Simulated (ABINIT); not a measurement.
## PbSe (Clausthalite): G0W0 with ABINIT, start to end

Wanted: ground state, empty states, screening and self-energy for PbSe (Clausthalite).

Program: ABINIT 10.8.3. Level of theory: PBE and many-body steps on it, plane waves. Results are calculated unless marked as measured.

## (1) Starting point

It takes space group Fm-3m (No. 225, cubic). Conventional cell: a = 6.121 Å, b = 6.121 Å, c = 6.121 Å, α = 90.00°, β = 90.00°, γ = 90.00°. Pb has 6 Se at 3.06 Å nearest. Nearest to Se lie 6 Pb at 3.06 Å. Farther neighbours and most contacts between anions are not listed.

The cell and positions come from the Crystallography Open Database and are kept as given unless a step says otherwise. Spin-orbit coupling is left out unless a step names it.

## (2) Ground state

This step: ABINIT 10.8.3; DFT, PBE, plane waves, norm-conserving pseudopotentials.

The ground-state density comes first.

run.abi reads:

```
acell 3*1.0 Angstrom
rprim 
  -0.000000000000 3.060650000000 3.060650000000
  3.060650000000 0.000000000000 3.060650000000
  3.060650000000 3.060650000000 -0.000000000000
ntypat 2
znucl 82 34
natom 2
typat 1 2
xred 
  0.000000000000 0.000000000000 0.000000000000
  0.500000000000 0.500000000000 0.500000000000
pp_dirpath "pseudos"
pseudos "Pb.upf, Se.upf"
ecut 48
ngkpt 6 6 6
nshiftk 1
shiftk 0 0 0
kptopt 1
chksymbreak 0
nband 28
occopt 1
tolvrs 1e-10
nstep 60
prtwf 0
optforces 0
optstress 0
indata_prefix "in"
outdata_prefix "out"
tmpdata_prefix "tmp"
```

Started as:

```
$ OMP_NUM_THREADS=1 mpirun -n 4 abinit run.abi > log
```

Numbers of over 12 decimals in the logs are rounded to 6 here.

The log of the run:

```text
.Version 10.8.3 of ABINIT. v10.8.2 released Aug 2026.

 Symmetries : space group Fm -3 m (#225); Bravais cF (face-center cubic)
================================================================================
 Values of the parameters that define the memory need of the present run
     intxc =       0    ionmov =       0      iscf =       7    lmnmax =       7
     lnmax =       7     mgfft =      54  mpssoang =       4    mqgrid =    3001
     natom =       2  nloc_mem =       1    nspden =       1   nspinor =       1
    nsppol =       1      nsym =      48    n1xccc =    2501    ntypat =       2
    occopt =       1   xclevel =       2
-    mband =          28        mffmem =           1         mkmem =           4
       mpw =        6168          nfft =      157464          nkpt =          16
================================================================================
  Rough estimation (10% accuracy) of disk space for files :
================================================================================

--------------------------------------------------------------------------------
------------- Echo of variables that govern the present computation ------------
--------------------------------------------------------------------------------
 -outvars: echo values of preprocessed input variables --------
            acell      1.8897261259E+00  1.8897261259E+00  1.8897261259E+00 Bohr

      chksymbreak           0
             ecut      4.80000000E+01 Hartree
-          fftalg         312

              ixc     -101130
              kpt      0.00000000E+00  0.00000000E+00  0.00000000E+00
                       1.66666667E-01  0.00000000E+00  0.00000000E+00
                       3.33333333E-01  0.00000000E+00  0.00000000E+00
                       5.00000000E-01  0.00000000E+00  0.00000000E+00
                       1.66666667E-01  1.66666667E-01  0.00000000E+00
                       3.33333333E-01  1.66666667E-01  0.00000000E+00
                       5.00000000E-01  1.66666667E-01  0.00000000E+00
                      -3.33333333E-01  1.66666667E-01  0.00000000E+00
                      -1.66666667E-01  1.66666667E-01  0.00000000E+00
   [... 5 further rows ...]
                      -3.33333333E-01  3.33333333E-01  1.66666667E-01
                      -3.33333333E-01  5.00000000E-01  1.66666667E-01
         kptrlatt        6    0    0      0    6    0      0    0    6
          kptrlen      4.90770878E+01
P           mkmem           4
            natom           2
            nband          28
            ngfft          54      54      54
             nkpt          16
            nstep          60
             nsym          48
           ntypat           2
              occ      2.000000  2.000000  2.000000  2.000000  2.000000  2.000000
                       2.000000  2.000000  2.000000  2.000000  2.000000  2.000000
                       2.000000  2.000000  2.000000  2.000000  2.000000  2.000000
                       2.000000  2.000000  2.000000  2.000000  2.000000  0.000000
                       0.000000  0.000000  0.000000  0.000000
        optforces           0
        optstress           0
            prtwf           0
            rprim     -0.0000000000E+00  3.0606500000E+00  3.0606500000E+00
[...]
spgroup         225

           tolvrs      1.00000000E-10

             xred      0.0000000000E+00  0.0000000000E+00  0.0000000000E+00
[...]
znucl       82.00000   34.00000

================================================================================

 chkinp: Checking input parameters for consistency.

================================================================================
== DATASET  1 ==================================================================
-   mpi_nproc: 4, omp_nthreads: 1 (-1 if OMP is not activated)

--- !DatasetInfo
iteration_state: {dtset: 1, }
dimensions: {natom: 2, nkpt: 16, mband: 28, nsppol: 1, nspinor: 1, nspden: 1, mpw: 6168, }
cutoff_energies: {ecut:  48.0, pawecutdg:  -1.0, }
electrons: {nelect:   4.60000000E+01, charge:   0.00000000E+00, occopt:   1.00000000E+00, tsmear:   1.00000000E-02, }

 Real(R)+Recip(G) space primitive vectors, cartesian coordinates (Bohr,Bohr^-1):
 R(1)=  0.0000000  5.7837903  5.7837903  G(1)= -0.0864485  0.0864485  0.0864485
 R(2)=  5.7837903  0.0000000  5.7837903  G(2)=  0.0864485 -0.0864485  0.0864485
 R(3)=  5.7837903  5.7837903  0.0000000  G(3)=  0.0864485  0.0864485 -0.0864485
 Unit cell volume ucvol=  3.8696136E+02 bohr^3
 Angles (23,13,12)=  6.00000000E+01  6.00000000E+01  6.00000000E+01 degrees

 getcut: wavevector=  0.0000  0.0000  0.0000  ngfft=  54  54  54
         ecut(hartree)=     48.000   => boxcut(ratio)=   2.11753

--- Pseudopotential description ------------------------------------------------
- Pb Generated using ONCVPSP code by D. R. Hamann
- 82.00000  22.00000  220131                  znucl, zion, pspdat
12 -101130 3 -1 1692                          pspcod,pspxc,lmax,lloc,mmax
     nproj     2     2     2     1
  pspatm : epsatm=   27.21822286
         --- l  ekb(1:nproj) -->
[...]
3    9.337611
 pspatm: atomic psp has been read  and splines computed

- Se Generated using ONCVPSP code by D. R. Hamann
- 34.00000  24.00000  171031                  znucl, zion, pspdat
12 -101130 2 -1 1214                          pspcod,pspxc,lmax,lloc,mmax
     nproj     2     2     2     0
  pspatm : epsatm=   25.39064422
         --- l  ekb(1:nproj) -->
[...]
2  -10.025082   -4.447563
 pspatm: atomic psp has been read  and splines computed

   2.42000789E+03                                ecore*ucvol(ha*bohr**3)
--------------------------------------------------------------------------------

_setup2: Arith. and geom. avg. npw (full set) are    6146.134    6146.124

================================================================================

--- !BeginCycle
iteration_state: {dtset: 1, }
solver: {iscf: 7, nstep: 60, nline: 4, wfoptalg: 0, }
tolerances: {tolvrs: 1.00E-10, }

     iter   Etot(hartree)      deltaE(h)  residm     vres2
 ETOT  1  -546.55587148277    -5.466E+02 1.503E+00 5.392E+01
 ETOT  2  -548.08399508039    -1.528E+00 1.705E-02 7.072E+01
 ETOT  3  -548.08924486702    -5.250E-03 1.298E-03 1.538E+01
 ETOT  4  -548.09071455146    -1.470E-03 1.910E-03 1.997E-01
 ETOT  5  -548.09073163564    -1.708E-05 5.765E-04 5.245E-02
 ETOT  6  -548.09073615383    -4.518E-06 7.468E-04 8.373E-04
 ETOT  7  -548.09073619814    -4.431E-08 1.399E-04 8.359E-04
 ETOT  8  -548.09073626263    -6.448E-08 1.719E-04 3.802E-06
 ETOT  9  -548.09073626279    -1.628E-10 2.854E-05 3.914E-07
 ETOT 10  -548.09073626283    -3.740E-11 3.544E-05 4.950E-10
 ETOT 11  -548.09073626283    -6.821E-12 7.017E-06 2.664E-12

 At SCF step   11       vres2   =  2.66E-12 < tolvrs=  1.00E-10 =>converged.

--- !ResultsGS
iteration_state: {dtset: 1, }
comment   : Summary of ground state results
lattice_vectors:
- [ -0.0000000,   5.7837903,   5.7837903, ]
- [  5.7837903,   0.0000000,   5.7837903, ]
- [  5.7837903,   5.7837903,  -0.0000000, ]
lattice_lengths: [   8.17951,    8.17951,    8.17951, ]
lattice_angles: [ 60.000,  60.000,  60.000, ] # degrees, (23, 13, 12)
lattice_volume:   3.8696136E+02
convergence: {deltae: -6.821E-12, res2:  2.664E-12, residm:  7.017E-06, diffor:  0.000E+00, }
etotal    :  -5.48090736E+02
entropy   :   0.00000000E+00
fermie    :   2.64444545E-01
cartesian_stress_tensor: null
pressure_GPa: null
xred      :
- [  0.0000E+00,   0.0000E+00,   0.0000E+00, Pb]
- [  5.0000E-01,   5.0000E-01,   5.0000E-01, Se]
cartesian_forces: null
force_length_stats: {min: null, max: null, mean: null, }

 Integrated electronic density in atomic spheres:
 ------------------------------------------------
 Atom  Sphere_radius  Integrated_density
    1        2.00000         18.00104528
    2        2.00000         21.20587967
================================================================================

 ----iterations are completed or convergence reached----

 Mean square residual over all n,k,spin=   34.500E-09; max=  70.171E-07
 reduced coordinates (array xred) for    2 atoms
       0.000000000000      0.000000000000      0.000000000000
       0.500000000000      0.500000000000      0.500000000000
 rms dE/dt=  0.0000E+00; max dE/dt=  0.0000E+00; dE/dt below (all hartree)
    1       0.000000000000      0.000000000000      0.000000000000
    2       0.000000000000      0.000000000000      0.000000000000

 cartesian coordinates (angstrom) at end:
    1      0.000000     0.000000     0.000000
    2      3.060650     3.060650     3.060650
 length scales=  1.889726125908  1.889726125908  1.889726125908 bohr
              =  1.000000000000  1.000000000000  1.000000000000 angstroms
 prteigrs : about to open file out_EIG
 Fermi (or HOMO) energy (hartree) =   0.26444   Average Vxc (hartree)=  -0.36978
 Eigenvalues (hartree) for nkpt=  16  k points:
 kpt#   1, nband= 28, wtk=  0.00463, kpt=  0.0000  0.0000  0.0000 (reduced coord)
  -7.36544   -5.14101   -5.14101   -5.14101   -4.87105   -2.72812   -2.72812   -2.72812
  -1.47209   -1.47209   -1.47203   -1.47203   -1.47203   -0.35442   -0.35442   -0.35442
  -0.35427   -0.35427   -0.23520    0.03262    0.19547    0.19547    0.19547    0.43771
   0.43771    0.43771    0.50446    0.50446
 prteigrs : prtvol=0 or 1, do not print more k-points.

--- !EnergyTerms
iteration_state     : {dtset: 1, }
comment             : Components of total free energy in Hartree
kinetic             :  2.05112349404853E+02
hartree             :  1.99528776955087E+02
xc                  : -6.28459960879724E+01
Ewald energy        : -2.59808509956887E+02
psp_core            :  6.25387472231196E+00
local_psp           : -5.63562873130953E+02
non_local_psp       : -7.27683581692739E+01
total_energy        : -5.48090736262835E+02
total_energy_eV     : -1.49143087222921E+04
band_energy         : -8.93411299021776E+01

== END DATASET(S) ==============================================================
================================================================================

 -outvars: echo values of variables after computation  --------
           etotal     -5.4809073626E+02
            nband          28
             nkpt          16
          spgroup         225
 [... the other variables as echoed above ...]

 Calculation completed.
```

It took 26 s on 4 MPI ranks of Intel Xeon 6975P-C (Granite Rapids), shared host; peak memory 0.45 GiB; 1.7 min of CPU time.

Numbers from this step:

```yaml
total_energy: -14914.3087 eV
gap: 0.2961 eV
k_of_the_valence_top: 0.5, 0, 0
k_of_the_conduction_bottom: 0.5, 0, 0
least_direct_gap: 0.2961 eV
```

The gap is direct, at (0.500, 0.000, 0.000).

(Continued in part 2 of 3.)

[Paths, hosts, dates, memory and timing lines, banners, echoed tables and standing remarks are left out of the program output.]

[Logs are printed without paths, hosts, clocks, repeated set-up lines and the standing remarks that a program may print on its own settings, such as how far it seeks lower states.]

[Runs of the session that timed out or met a known fault of the program may be left out.]

[Hosts, paths, dates, database ids (printed as entryN), source tags and the programs' standing remarks are cut or masked in the printed files.]

[G0W0 gaps are taken among the corrected bands and points alone; a level outside them can change the order at an edge.]

[Where the unnamed code stands beside ABINIT at settings called matched, ABINIT's density can come from a denser mesh and the files from another edition; pairs whose starting gaps differed by over 0.03 eV were left out, so agreement reads better than it is.]
